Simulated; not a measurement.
## Charge state +1 of Ni_Mg in MgF2 (P4_2/mnm)

How does the lattice of MgF2 (P4_2/mnm) respond to Ni_Mg at charge +1, and which states lie at the filling edge? The model is a cell of 72 host atoms with 1 Mg taken out and 1 Ni put in.

Program: an electronic-structure code. Level of theory: plane-wave PAW DFT, PBEsol; relaxation and single points of a defect supercell at fixed charge in a uniform background. Results are calculated unless marked as measured.

## 1. Set-up

The cell holds 72 atoms: 23 Mg, 48 F and 1 Ni. Cell: a = 9.279 Å, b = 9.279 Å, c = 9.191 Å, α = 90.0°, β = 90.0°, γ = 90.0°. It derives from MgF2 (space group P4_2/mnm). Nearest the centre at fractional (0.500, 0.500, 0.667): Ni68 at 0.00 Å, F15 at 1.99 Å, F71 at 1.99 Å, F28 at 2.00 Å, F54 at 2.00 Å, F34 at 2.00 Å, F48 at 2.00 Å, Mg62 at 3.06 Å. The cell carries charge +1.

Known beforehand: the electronic dielectric constant, (2.03, 2.03, 2.06), and the static one, (5.73, 5.73, 4.84), from a response run on this crystal (DFPT, PBEsol) at that run's own cell.

The cell's shortest repeat is 9.2 Å.

The total moment is held at 3 μB.

## 2. Geometry, PBEsol

Random displacements of about 0.05 Å break the site symmetry at the start, so that the relaxation can reach a distorted minimum if there is one. Forces are taken at one point at (¼, ¼, ¼). The cell holds 1 electron fewer than the neutral one, with a uniform background that keeps it neutral on the whole. The moment is locked at 3 μB to get this spin state; other moments, where tried, are runs of their own.

The input, qp1_M3.relax/input.yaml:

```yaml
crystal:
  lattice:
    - [9.27873723, 0.0, 0.0]
    - [0.0, 9.27873723, 0.0]
    - [0.0, 0.0, 9.19092355]
  atoms:
    - { symbol: Mg, position: [0.25, 0.25, 0.16666667] }
    - { symbol: Mg, position: [0.0, 0.0, 0.0] }
    - { symbol: F, position: [0.34826869, 0.34826869, 0.0] }
    - { symbol: F, position: [0.40173131, 0.09826869, 0.16666667] }
    - { symbol: F, position: [0.15173131, 0.15173131, 0.0] }
    - { symbol: F, position: [0.09826869, 0.40173131, 0.16666667] }
    - { symbol: Mg, position: [0.25, 0.25, 0.5] }
    - { symbol: Mg, position: [0.0, 0.0, 0.33333333] }
    - { symbol: F, position: [0.34826869, 0.34826869, 0.33333333] }
    - { symbol: F, position: [0.40173131, 0.09826869, 0.5] }
    - { symbol: F, position: [0.15173131, 0.15173131, 0.33333333] }
    - { symbol: F, position: [0.09826869, 0.40173131, 0.5] }
    - { symbol: Mg, position: [0.25, 0.25, 0.83333333] }
    - { symbol: Mg, position: [0.0, 0.0, 0.66666667] }
    - { symbol: F, position: [0.34826869, 0.34826869, 0.66666667] }
    - { symbol: F, position: [0.40173131, 0.09826869, 0.83333333] }
    - { symbol: F, position: [0.15173131, 0.15173131, 0.66666667] }
    - { symbol: F, position: [0.09826869, 0.40173131, 0.83333333] }
    - { symbol: Mg, position: [0.25, 0.75, 0.16666667] }
    - { symbol: Mg, position: [0.0, 0.5, 0.0] }
    - { symbol: F, position: [0.34826869, 0.84826869, 0.0] }
    - { symbol: F, position: [0.40173131, 0.59826869, 0.16666667] }
    - { symbol: F, position: [0.15173131, 0.65173131, 0.0] }
    - { symbol: F, position: [0.09826869, 0.90173131, 0.16666667] }
    - { symbol: Mg, position: [0.25, 0.75, 0.5] }
    - { symbol: Mg, position: [0.0, 0.5, 0.33333333] }
    - { symbol: F, position: [0.34826869, 0.84826869, 0.33333333] }
    - { symbol: F, position: [0.40173131, 0.59826869, 0.5] }
    - { symbol: F, position: [0.15173131, 0.65173131, 0.33333333] }
    - { symbol: F, position: [0.09826869, 0.90173131, 0.5] }
    - { symbol: Mg, position: [0.25, 0.75, 0.83333333] }
    - { symbol: Mg, position: [0.0, 0.5, 0.66666667] }
    - { symbol: F, position: [0.34826869, 0.84826869, 0.66666667] }
    - { symbol: F, position: [0.40173131, 0.59826869, 0.83333333] }
    - { symbol: F, position: [0.15173131, 0.65173131, 0.66666667] }
    - { symbol: F, position: [0.09826869, 0.90173131, 0.83333333] }
    - { symbol: Mg, position: [0.75, 0.25, 0.16666667] }
    - { symbol: Mg, position: [0.5, 0.0, 0.0] }
    - { symbol: F, position: [0.84826869, 0.34826869, 0.0] }
    - { symbol: F, position: [0.90173131, 0.09826869, 0.16666667] }
    - { symbol: F, position: [0.65173131, 0.15173131, 0.0] }
    - { symbol: F, position: [0.59826869, 0.40173131, 0.16666667] }
    - { symbol: Mg, position: [0.75, 0.25, 0.5] }
    - { symbol: Mg, position: [0.5, 0.0, 0.33333333] }
    - { symbol: F, position: [0.84826869, 0.34826869, 0.33333333] }
    - { symbol: F, position: [0.90173131, 0.09826869, 0.5] }
    - { symbol: F, position: [0.65173131, 0.15173131, 0.33333333] }
    - { symbol: F, position: [0.59826869, 0.40173131, 0.5] }
    - { symbol: Mg, position: [0.75, 0.25, 0.83333333] }
    - { symbol: Mg, position: [0.5, 0.0, 0.66666667] }
    - { symbol: F, position: [0.84826869, 0.34826869, 0.66666667] }
    - { symbol: F, position: [0.90173131, 0.09826869, 0.83333333] }
    - { symbol: F, position: [0.65173131, 0.15173131, 0.66666667] }
    - { symbol: F, position: [0.59826869, 0.40173131, 0.83333333] }
    - { symbol: Mg, position: [0.75, 0.75, 0.16666667] }
    - { symbol: Mg, position: [0.5, 0.5, 0.0] }
    - { symbol: F, position: [0.84826869, 0.84826869, 0.0] }
    - { symbol: F, position: [0.90173131, 0.59826869, 0.16666667] }
    - { symbol: F, position: [0.65173131, 0.65173131, 0.0] }
    - { symbol: F, position: [0.59826869, 0.90173131, 0.16666667] }
    - { symbol: Mg, position: [0.75, 0.75, 0.5] }
    - { symbol: Mg, position: [0.5, 0.5, 0.33333333] }
    - { symbol: F, position: [0.84826869, 0.84826869, 0.33333333] }
    - { symbol: F, position: [0.90173131, 0.59826869, 0.5] }
    - { symbol: F, position: [0.65173131, 0.65173131, 0.33333333] }
    - { symbol: F, position: [0.59826869, 0.90173131, 0.5] }
    - { symbol: Mg, position: [0.75, 0.75, 0.83333333] }
    - { symbol: Ni, position: [0.5, 0.5, 0.66666667], spin: 3.0 }
    - { symbol: F, position: [0.84826869, 0.84826869, 0.66666667] }
    - { symbol: F, position: [0.90173131, 0.59826869, 0.83333333] }
    - { symbol: F, position: [0.65173131, 0.65173131, 0.66666667] }
    - { symbol: F, position: [0.59826869, 0.90173131, 0.83333333] }
  host:
    repeats: [2, 2, 3]
    atoms:
      - { symbol: Mg, position: [0.5, 0.5, 0.5] }
      - { symbol: Mg, position: [0.0, 0.0, 0.0] }
      - { symbol: F, position: [0.69653738, 0.69653738, 0.0] }
      - { symbol: F, position: [0.80346262, 0.19653738, 0.5] }
      - { symbol: F, position: [0.30346262, 0.30346262, 0.0] }
      - { symbol: F, position: [0.19653738, 0.80346262, 0.5] }
total_charge: 1
basis:
  ecutwfc: 420
  xc_grid: 2
hamiltonian:
  xc: pbesol
  pseudopotentials: { kind: paw, paw: { folder: soft_1 }, xc_functional: pbe }
kpoints:
  mp_grid: { grid: [1, 1, 1], shift: [0.25, 0.25, 0.25] }
magnetization:
  spin_polarized: true
  initial_magnetization: 3
  spin_locking: { lock_magnetization: hard }
scf:
  occupations: { method: fixed }
  max_iter: 80
output:
  forces: true
  charged_corrections:
    epsilon: [2.03, 2.03, 2.06]
    static_epsilon: [5.73, 5.73, 4.84]
    defect_position: [0.5, 0.5, 0.666667]
relax:
  f_tol: 0.02
  max_steps: 80
  random_displacement: { amplitude: 0.05, seed: 9227 }
checkpoint:
  write: "../qp1_M3.relax.run"
  compress: false
  write_wavefunctions: true
  write_every: 100000
```

Command:

```
$ dft run input.yaml --threads 4 --pin off --max-ram 15073MiB --backend cpu --events-out ev --progress --plain --runs-dir out
```

Numbers of over 12 decimals in the logs are rounded to 6 here.

Output:

```text
[... repeated set-up lines and file paths are left out, and long positions are rounded to six places ...]
Engine: dft, aarch64-unknown-linux-gnu
Pseudopotentials: kind: paw
Pseudopotential: Mg, paw, valence charge 10, recommended cutoff 420 eV (normal), soft_1/Mg.paw
Pseudopotential: F, paw, valence charge 7, recommended cutoff 420 eV (normal), soft_1/F.paw
Pseudopotential: Ni, paw, valence charge 18, recommended cutoff 420 eV (normal), soft_1/Ni.paw
Functional definition: PBEsol
  exchange = pbesol_x
  correlation = pbesol_c
Crystal: 72 atoms, lattice volume = 791.292 Å³
Basis set: ecut = 420 eV, 15483 PW (Γ), exchange–correlation on 128×128×128 points (8 copies of the dense FFT grid, shifted against one another)
Bands: 365, of which v1, the nominal top of the filled ones, is band 292 counted from 1 (291 counted from 0)
Symmetry: 1 space group operations
k-points: 1
Non-local potential: Mg, projectors of the file, l = 0: 3, l = 1: 2, l = 2: 1
Non-local potential: F, projectors of the file, l = 0: 2, l = 1: 2, l = 2: 1
Non-local potential: Ni, projectors of the file, l = 0: 3, l = 1: 2, l = 2: 3, l = 3: 1
PAW form: soft (Blöchl's): semilocal exchange-correlation on the pseudo side does not see the compensation charge
PAW frozen core: Mg, regenerated for the run's functional, and the local potential with it (the file was generated under x = pbe(κ = 0.804, μ = 0.219515), c = pbe(β = 0.066725))
PAW frozen core: F, regenerated for the run's functional, and the local potential with it (the file was generated under x = pbe(κ = 0.804, μ = 0.219515), c = pbe(β = 0.066725))
PAW frozen core: Ni, regenerated for the run's functional, and the local potential with it (the file was generated under x = pbe(κ = 0.804, μ = 0.219515), c = pbe(β = 0.066725))
PAW one-centre angular grid: Mg, 110 points (default); XC on 64 Gauss nodes
PAW one-centre angular grid: F, 110 points (default); XC on 64 Gauss nodes
PAW one-centre angular grid: Ni, 590 points (default); XC on 64 Gauss nodes
Initial density: superposition of atomic densities (chi_scale 0.1, normalization cell, long waves kept (reshape's long-wave potential 0.26 eV rms))
Starting moments: Σ|m| = 3 μB on 1 of 72 sites
Initial wavefunctions: pseudopotential atomic-orbital guess
Functional: x = pbesol(κ = 0.804, μ = 0.123457), c = pbesol(β = 0.046)
SCF iter   1: F=—  HF=-88372.053400 eV  |F-HF|=—  |Δ(HF+E_count)|=         —  Δρ=1.34e-1 (↑5.96e-2 ↓1.34e-1)  dr2=2.08e2  dr2_m=1.94e1  M=3.000 μB ∫|m|=3.129 μB  β_m=0.30  ethr=3.10e-3  ⟨swp⟩=5.0  Hψ=2164  notcnv=0  defer=140
preconditioner: auto → Resta (q_TF=auto, 2.593 Å⁻¹)  ε∞=3.1  [insulator: Δε(μ)=0.049 eV  Ē_g=18.127 eV  n_scr=250 (ndim 8)  ℏωp=26.1 eV  f_vac=0.006  ε∞_Penn≈3.1]
spin=Collinear: Resta preconditioning applied to the charge; magnetization (m = ρ↑ − ρ↓) channel mixes plain (no charge-response kernel on spin).
SCF iter   2: F=—  HF=-88331.075396 eV  |F-HF|=—  |Δ(HF+E_count)|=    4.10e1  Δρ=4.97e-2 (↑3.60e-2 ↓4.97e-2)  dr2=3.84e1  dr2_m=1.32e0  M=3.000 μB ∫|m|=3.134 μB  β_m=0.29  ethr=3.10e-3  ⟨swp⟩=4.0  Hψ=1920  notcnv=0  defer=139
SCF iter   3: F=—  HF=-88325.015581 eV  |F-HF|=—  |Δ(HF+E_count)|=    6.06e0  Δρ=3.32e-2 (↑2.46e-2 ↓3.32e-2)  dr2=2.07e1  dr2_m=8.47e-1  M=3.000 μB ∫|m|=3.085 μB  β_m=0.46  ethr=3.10e-3  ⟨swp⟩=3.0  Hψ=1378  notcnv=0  defer=140
SCF iter   4: F=—  HF=-88323.498848 eV  |F-HF|=—  |Δ(HF+E_count)|=    1.52e0  Δρ=4.00e-2 (↑1.76e-2 ↓4.00e-2)  dr2=1.69e1  dr2_m=1.67e0  M=3.000 μB ∫|m|=3.136 μB  β_m=0.39  ethr=3.10e-3  ⟨swp⟩=3.0  Hψ=1135  notcnv=0  defer=143
SCF iter   5: F=—  HF=-88321.232327 eV  |F-HF|=—  |Δ(HF+E_count)|=    2.27e0  Δρ=2.88e-2 (↑6.62e-3 ↓2.88e-2)  dr2=7.28e0  dr2_m=1.13e0  M=3.000 μB ∫|m|=3.162 μB  β_m=0.61  ethr=2.89e-3  ⟨swp⟩=2.0  Hψ=817  notcnv=0  defer=140
SCF iter   6: F=—  HF=-88320.589610 eV  |F-HF|=—  |Δ(HF+E_count)|=   6.43e-1  Δρ=2.47e-2 (↑2.46e-3 ↓2.47e-2)  dr2=5.57e0  dr2_m=1.21e0  M=3.000 μB ∫|m|=3.163 μB  β_m=0.55  ethr=1.25e-3  ⟨swp⟩=2.5  Hψ=859  notcnv=0  defer=142
SCF iter   7: F=—  HF=-88320.410452 eV  |F-HF|=—  |Δ(HF+E_count)|=   1.79e-1  Δρ=1.09e-2 (↑2.01e-3 ↓1.09e-2)  dr2=9.96e-1  dr2_m=1.96e-1  M=3.000 μB ∫|m|=3.131 μB  β_m=0.51  ethr=9.55e-4  ⟨swp⟩=2.0  Hψ=787  notcnv=0  defer=142
SCF iter   8: F=—  HF=-88320.373166 eV  |F-HF|=—  |Δ(HF+E_count)|=   3.73e-2  Δρ=5.91e-3 (↑7.96e-4 ↓5.91e-3)  dr2=2.80e-1  dr2_m=6.07e-2  M=3.000 μB ∫|m|=3.122 μB  β_m=0.62  ethr=1.71e-4  ⟨swp⟩=2.0  Hψ=595  notcnv=0  defer=143
SCF iter   9: F=—  HF=-88320.373164 eV  |F-HF|=—  |Δ(HF+E_count)|=   1.81e-6  Δρ=1.47e-2 (↑4.79e-4 ↓1.47e-2)  dr2=1.90e0  dr2_m=3.90e-1  M=3.000 μB ∫|m|=3.120 μB  β_m=0.81  ethr=4.81e-5  ⟨swp⟩=2.0  Hψ=595  notcnv=0  defer=143  recentre
SCF iter  10: F=—  HF=-88320.367877 eV  |F-HF|=—  |Δ(HF+E_count)|=   5.29e-3  Δρ=1.46e-3 (↑4.86e-4 ↓1.46e-3)  dr2=1.92e-2  dr2_m=3.58e-3  M=3.000 μB ∫|m|=3.113 μB  β_m=0.79  ethr=4.81e-5  ⟨swp⟩=2.0  Hψ=594  notcnv=0  defer=143
SCF iter  11: F=—  HF=-88320.368448 eV  |F-HF|=—  |Δ(HF+E_count)|=   5.71e-4  Δρ=2.27e-3 (↑2.94e-4 ↓2.27e-3)  dr2=4.45e-2  dr2_m=9.22e-3  M=3.000 μB ∫|m|=3.112 μB  β_m=0.79  ethr=3.29e-6  ⟨swp⟩=2.0  Hψ=981  notcnv=0  defer=143
SCF iter  12: F=—  HF=-88320.368596 eV  |F-HF|=—  |Δ(HF+E_count)|=   1.48e-4  Δρ=3.91e-3 (↑8.75e-5 ↓3.91e-3)  dr2=1.30e-1  dr2_m=2.79e-2  M=3.000 μB ∫|m|=3.113 μB  β_m=0.72  ethr=3.29e-6  ⟨swp⟩=2.0  Hψ=895  notcnv=0  defer=143  recentre
SCF iter  13: F=—  HF=-88320.367824 eV  |F-HF|=—  |Δ(HF+E_count)|=   7.71e-4  Δρ=9.78e-4 (↑4.81e-5 ↓9.78e-4)  dr2=8.15e-3  dr2_m=1.72e-3  M=3.000 μB ∫|m|=3.108 μB  β_m=0.55  ethr=3.29e-6  ⟨swp⟩=1.5  Hψ=593  notcnv=0  defer=141
SCF iter  14: F=—  HF=-88320.369757 eV  |F-HF|=—  |Δ(HF+E_count)|=   1.93e-3  Δρ=1.66e-3 (↑3.05e-5 ↓1.66e-3)  dr2=2.39e-2  dr2_m=5.00e-3  M=3.000 μB ∫|m|=3.110 μB  β_m=0.49  ethr=1.40e-6  ⟨swp⟩=1.0  Hψ=756  notcnv=0  defer=139  recentre
SCF iter  15: F=—  HF=-88320.369660 eV  |F-HF|=—  |Δ(HF+E_count)|=   9.64e-5  Δρ=1.11e-4 (↑1.19e-5 ↓1.11e-4)  dr2=9.93e-5  dr2_m=2.16e-5  M=3.000 μB ∫|m|=3.108 μB  β_m=0.57  ethr=1.40e-6  ⟨swp⟩=1.0  Hψ=591  notcnv=0  defer=139
SCF iter  16: F=—  HF=-88320.369663 eV  |F-HF|=—  |Δ(HF+E_count)|=   2.57e-6  Δρ=6.62e-4 (↑1.35e-5 ↓6.62e-4)  dr2=3.78e-3  dr2_m=7.85e-4  M=3.000 μB ∫|m|=3.109 μB  β_m=0.57  ethr=1.70e-8  ⟨swp⟩=2.0  Hψ=981  notcnv=0  defer=139
SCF iter  17: F=—  HF=-88320.369646 eV  |F-HF|=—  |Δ(HF+E_count)|=   1.65e-5  Δρ=1.25e-4 (↑5.60e-6 ↓1.25e-4)  dr2=1.34e-4  dr2_m=2.82e-5  M=3.000 μB ∫|m|=3.108 μB  β_m=0.47  ethr=1.70e-8  ⟨swp⟩=2.0  Hψ=736  notcnv=0  defer=139
[...]
relax step   1: F+E_penalty+E_count = -88320.36964551 eV  Δ(F+E_penalty+E_count) = +0.000e0 eV  max|allowed force component| = 1.048e0 eV/Å  Δτ_max = 0.0000 Å  (20 SCF iters, dr2 threshold 1.00e-5 eV, accepted)
[... the SCF cycles and remarks between the steps are left out from here to the last step ...]
relax step   2: F+E_penalty+E_count = -88320.92945931 eV  Δ(F+E_penalty+E_count) = -5.598e-1 eV  max|allowed force component| = 8.126e-1 eV/Å  Δτ_max = 0.0453 Å  (15 SCF iters, dr2 threshold 6.87e-5 eV, accepted)
relax step   3: F+E_penalty+E_count = -88321.50883501 eV  Δ(F+E_penalty+E_count) = -5.794e-1 eV  max|allowed force component| = 2.058e-1 eV/Å  Δτ_max = 0.0873 Å  (7 SCF iters, dr2 threshold 4.13e-5 eV, accepted)
relax step   4: F+E_penalty+E_count = -88321.53485837 eV  Δ(F+E_penalty+E_count) = -2.602e-2 eV  max|allowed force component| = 6.768e-2 eV/Å  Δτ_max = 0.0319 Å  (7 SCF iters, dr2 threshold 2.71e-6 eV, accepted)
SCF iter   1: F=—  HF=-88321.536357 eV  |F-HF|=—  |Δ(HF+E_count)|=         —  Δρ=4.13e-4 (↑3.75e-4 ↓4.13e-4)  dr2=2.12e-3  dr2_m=5.70e-5  M=3.000 μB ∫|m|=3.099 μB  β_m=0.30  ethr=2.04e-6  ⟨swp⟩=4.5  Hψ=1526  notcnv=0  defer=143
SCF iter   2: F=—  HF=-88321.536134 eV  |F-HF|=—  |Δ(HF+E_count)|=   2.23e-4  Δρ=2.84e-4 (↑2.69e-4 ↓2.84e-4)  dr2=1.09e-3  dr2_m=1.67e-5  M=3.000 μB ∫|m|=3.099 μB  β_m=0.61  ethr=3.64e-7  ⟨swp⟩=1.0  Hψ=782  notcnv=0  defer=142
SCF iter   3: F=—  HF=-88321.536155 eV  |F-HF|=—  |Δ(HF+E_count)|=   2.14e-5  Δρ=4.74e-4 (↑9.51e-5 ↓4.74e-4)  dr2=1.83e-3  dr2_m=2.84e-4  M=3.000 μB ∫|m|=3.099 μB  β_m=0.42  ethr=1.87e-7  ⟨swp⟩=2.0  Hψ=1176  notcnv=0  defer=140  recentre
SCF iter   4: F=—  HF=-88321.535930 eV  |F-HF|=—  |Δ(HF+E_count)|=   2.25e-4  Δρ=2.46e-5 (↑2.12e-5 ↓2.46e-5)  dr2=7.66e-6  dr2_m=1.91e-7  M=3.000 μB ∫|m|=3.099 μB  β_m=0.49  ethr=1.87e-7  ⟨swp⟩=2.0  Hψ=1176  notcnv=0  defer=140
SCF iter   5: F=—  HF=-88321.537825 eV  |F-HF|=—  |Δ(HF+E_count)|=   1.89e-3  Δρ=1.37e-5 (↑1.09e-5 ↓1.37e-5)  dr2=2.24e-6  dr2_m=1.02e-7  M=3.000 μB ∫|m|=3.099 μB  β_m=0.60  ethr=1.31e-9  ⟨swp⟩=2.0  Hψ=1126  notcnv=0  defer=139
SCF iter   6: F=—  HF=-88321.537827 eV  |F-HF|=—  |Δ(HF+E_count)|=   1.34e-6  Δρ=4.56e-6 (↑2.89e-6 ↓4.56e-6)  dr2=3.01e-7  dr2_m=1.55e-8  M=3.000 μB ∫|m|=3.099 μB  β_m=0.59  ethr=3.84e-10  ⟨swp⟩=2.0  Hψ=1108  notcnv=0  defer=139
SCF iter   7: F=-88321.537827 eV  HF=-88321.537827 eV  |F-HF|=4.26e-9  |Δ(HF+E_count)|=   2.58e-8  Δρ=1.86e-6 (↑9.80e-7 ↓1.86e-6)  dr2=4.82e-8  dr2_m=3.78e-9  M=3.000 μB ∫|m|=3.099 μB  ethr=1.72e-11  ⟨swp⟩=4.0  Hψ=2104  notcnv=0
SCF 5 converged in 7 iterations: F = -88321.537827 eV  dr2 = 4.82e-8
relax step   5: F+E_penalty+E_count = -88321.53782656 eV  Δ(F+E_penalty+E_count) = -2.968e-3 eV  max|allowed force component| = 6.181e-3 eV/Å  Δτ_max = 0.0055 Å  (7 SCF iters, accepted)
NSCF: frozen V_eff on 1 k-points
the band table was solved once a step of the walk had ended and its energy, with any forces and stress, was formed, with the checks that follow a solve (3075 applications of the Hamiltonian). They found nothing against the state; [...]
SCF converged after 7 iterations
Stability checked in part: among states of this total moment the steps that led to this state did not find it unstable. No probe was made; neither looks for a lower state of another moment (fixed_total_moment; see scf.lower_state_search)
Magnetization: 3.0000 μB (293.0000 up, 290.0000 down)
Absolute magnetization: 3.0952 μB (∫|ρ↑−ρ↓|, with the PAW one-centre terms)
Spin contamination: 0.0026 ħ² per cell (⟨S²⟩ above its minimum at these occupations)
Per-site moments (μB) at R_I (Å): [(-1.167545039744918e-5, 0.820748), (-4.359244232013775e-7, 0.819809), (0.00172873, 0.815370), [... 69 left out ...]
Free energy (F): -88321.537827 eV
Harris-Foulkes:  -88321.537827 eV  (|F-HF|=4.26e-9)
Internal energy: -88321.537827 eV  (E = F + TS)
E sigma→0 (E₀):  -88321.537827 eV
Fermi energy:    2.431655 (↑ 2.386957, ↓ 2.431655) eV
--- Per-component energies (eV) ---
  E_band       = -10074.211012
  E_kinetic    = 11483.858690
  E_local      = -69136.106986  (includes V_loc(G=0)·N_el)
  E_nonlocal   = 8575.316344
  E_hartree    = 24851.442443
  E_xc         = -4379.159548
  E_vxc        = -5656.306091  (∫ρ·V_xc dr)
  E_paw        = -17794.488878  (= ΣΔE_a)
  E_vpaw       = -5043.879984  (= ΣTr[D̂ρ^β])
  E_aug_tail   = 0.031803  (compensation charges beyond the density's cutoff)
  E_ewald      = -41926.020065
  E_core_change = 3.588370  (= ΣΔE_core)
  E_smearing   = -0.000000  (= −TS)
  E_closure    = -0.000000  (closes the sum)
  E_deformation_potential = 12.900576  (in the stress; not in F)
  Σ components = -88321.537827   (vs F -88321.537827, Δ=0.00e0)
--- Forces (eV/Å), atoms counted from 1 ---
  atom   1  Mg     0.00135478     0.00203038     0.00082384
  atom   2  Mg    -0.00090956     0.00018565    -0.00111827
  [... 12 atoms left out ...]
  atom  15  F      0.00433471     0.00575166     0.00091112
  [... 12 atoms left out ...]
  atom  28  F     -0.00508018     0.00425273    -0.00425623
  [... 5 atoms left out ...]
  atom  34  F     -0.00389227     0.00383463     0.00595725
  atom  35  F      0.00209804    -0.00059981    -0.00010407
  [... 12 atoms left out ...]
  atom  48  F      0.00442024    -0.00503954    -0.00460511
  [... 5 atoms left out ...]
  atom  54  F      0.00375061    -0.00374821     0.00503200
  [... 1 atom left out ...]
  atom  56  Mg    -0.00170957    -0.00032916     0.00546042
  [... 5 atoms left out ...]
  atom  62  Mg    -0.00045783     0.00054541    -0.00618109
  [... 5 atoms left out ...]
  atom  68  Ni    -0.00133836     0.00052571    -0.00136549
  [... 2 atoms left out ...]
  atom  71  F     -0.00238833    -0.00194439     0.00146802
  [... 1 atom left out ...]
  max |Σ_I F_I| component: 1.42e-4 eV/Å
--- Charged-cell corrections in eV (Makov–Payne, q = +1.000 e, ε = [5.730, 5.730, 4.840]) ---
  F (periodic)     = -88321.537827  (uncorrected; the corrections below are reported, never added to it)
  E_corr1          = +0.406973  (monopole, q²α_M/2ε̄L, of the cell on which ε is isotropic)
  F Makov-Payne    = -88321.130854  (F + E_corr1; no measured alignment; for a localised charge, not one spread in a band: unchecked)
  no potential alignment in this run, which stands beside a crystal: run the host's input off dft write-host-input, and read the two finished runs by dft place-levels (neither reads a slab, a wire or a sheet, whose cell leaves a vacuum)
--- Band table (eV) ---
  k-point 0 ↑: bands = ["-102.5250", "-68.3404", "-68.3388", "-68.1899", [... 357 left out ...] "17.8723", "17.9503", "17.9812", "17.9978"]
  k-point 0 ↓: bands = ["-99.8209", "-68.3406", "-68.3389", "-68.1898", [... 357 left out ...] "17.8787", "17.9583", "17.9977", "18.0091"]
--- Relaxed structure (5 steps of the walk, 5 accepted, 0 SCFs on fresh bases) ---
  F+E_penalty+E_count = -88321.53782656 eV   max|allowed force component| = 6.181e-3 eV/Å
  atoms:
    - { symbol: Mg, position: [0.250041, 0.250240, 0.167527] }
    - { symbol: Mg, position: [-0.000408, -0.000237, 0.002151] }
    [... 12 atoms left out ...]
    - { symbol: F, position: [0.354749, 0.354870, 0.667493] }
    [... 12 atoms left out ...]
    - { symbol: F, position: [0.403857, 0.595507, 0.507870] }
    [... 5 atoms left out ...]
    - { symbol: F, position: [0.403805, 0.595482, 0.827137] }
    - { symbol: F, position: [0.151877, 0.651326, 0.667504] }
    [... 12 atoms left out ...]
    - { symbol: F, position: [0.595345, 0.404014, 0.507872] }
    [... 5 atoms left out ...]
    - { symbol: F, position: [0.595323, 0.403968, 0.827185] }
    [... 1 atom left out ...]
    - { symbol: Mg, position: [0.499616, 0.499775, 0.003601] }
    [... 5 atoms left out ...]
    - { symbol: Mg, position: [0.499579, 0.499735, 0.331458] }
    [... 5 atoms left out ...]
    - { symbol: Ni, position: [0.499590, 0.499726, 0.667525] }
    [... 2 atoms left out ...]
    - { symbol: F, position: [0.644411, 0.644563, 0.667507] }
    [... 1 atom left out ...]
```

Elapsed: 2.6 min, on 4 threads of Arm Neoverse V2, shared host; peak memory 3.2 GiB.

[end of part 1 of 2]

[Logs are printed without paths, hosts, clocks, repeated set-up lines and the standing remarks that a program may print on its own settings, such as how far it seeks lower states.]

[Hosts, paths, dates, database ids (printed as entryN), source tags and the programs' standing remarks are cut or masked in the printed files.]

[A defect's name tells the site on which it was built; relaxed atoms can leave that site.]

[For some hosts the program warned that the k-mesh of the response run may be too coarse for force constants and the static dielectric constant; such warnings are not shown here.]
